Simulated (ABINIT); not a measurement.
CsGeCl3 (R3m), treated twice.

The structure is trigonal, space group R3m (No. 160). The conventional cell has a = 7.694 Å, b = 7.694 Å, c = 9.535 Å, α = 90.00°, β = 90.00°, γ = 120.00°. Nearest to Cs lie 12 Cl at 3.86 to 3.90 Å. Nearest to Ge lie 3 Cl at 2.37 Å. Cl has 2 Ge at 2.37 to 3.10 Å and 4 Cs at 3.86 to 3.90 Å nearest. Farther neighbours and most contacts between anions are not listed.

```xyz
5
Lattice="3.8468 2.2210 3.1783 -3.8468 2.2210 3.1783 0.0000 -4.4419 3.1783" Properties=species:S:1:pos:R:3 pbc="T T T"
Cs    0.0000    0.0000    9.5197
Ge    0.0000    0.0000    4.9156
Cl    0.0000   -2.0074    6.1725
Cl   -1.7385    1.0037    6.1725
Cl    1.7385    1.0037    6.1725
```

The cell and positions are those that the Materials Project relaxed with its own functionals (PBE, PBE+U or r2SCAN), kept fixed. Spin-orbit coupling is left out unless a run names it.

The first (ABINIT, G0W0 on LDA, norm-conserving files, 2×2×2 mesh, 224 bands, screening to 130.6 eV, Godby-Needs plasmon pole) moved the gap on the mesh from 1.98 eV to 3.63 eV.

Question: What gap does the second give (ABINIT, evGW0 on LDA, norm-conserving files, 2×2×2 mesh, 224 bands, screening to 130.6 eV, Godby-Needs plasmon pole, carried to self-consistency)?

3.85 eV, that is +0.22 eV from the first. Updating the levels in G widens the gap a little.

The 2×2×2 mesh is coarse for this cell, which bears on the long-range parts of exchange and screening.

The many-body steps are scalar-relativistic: spin-orbit coupling is not in them.

Measured cost of this study's runs, whether or not they are used above (ABINIT, LDA, CsGeCl3, 5 atoms, cutoff 56 Ha), all on 4 MPI ranks of Intel Xeon 6975P-C (Granite Rapids), shared host:

| run | k-mesh | bands | screening cutoff | frequencies | runs | wall time |
| --- | --- | --- | --- | --- | --- | --- |
| SCF | 4×4×4 | – | – | – | 1 | 2 min |
| states at fixed density | 2×2×2 | 246 | – | – | 1 | 4.2 min |
| screening | 2×2×2 | 224 | 4.8 Ha | plasmon pole | 1 | 2.2 min |
| G0W0 self-energy | 2×2×2 | 224 | 4.8 Ha | plasmon pole | 1 | 25 s |
| evGW0 self-energy, one cycle | 2×2×2 | 224 | 4.8 Ha | plasmon pole | 4 | 4 to 4.1 min each |

Each time is that of one step. Some steps read the files of earlier runs, which need not all be listed here.

[Paths, hosts, dates, memory and timing lines, banners, echoed tables and standing remarks are left out of the program output.]

[Logs are printed without paths, hosts, clocks, repeated set-up lines and the standing remarks that a program may print on its own settings, such as how far it seeks lower states.]

[Runs of the session that timed out or met a known fault of the program may be left out.]

[Hosts, paths, dates, database ids (printed as entryN), source tags and the programs' standing remarks are cut or masked in the printed files.]

[G0W0 gaps are taken among the corrected bands and points alone; a level outside them can change the order at an edge.]

[Where the unnamed code stands beside ABINIT at settings called matched, ABINIT's density can come from a denser mesh and the files from another edition; pairs whose starting gaps differed by over 0.03 eV were left out, so agreement reads better than it is.]
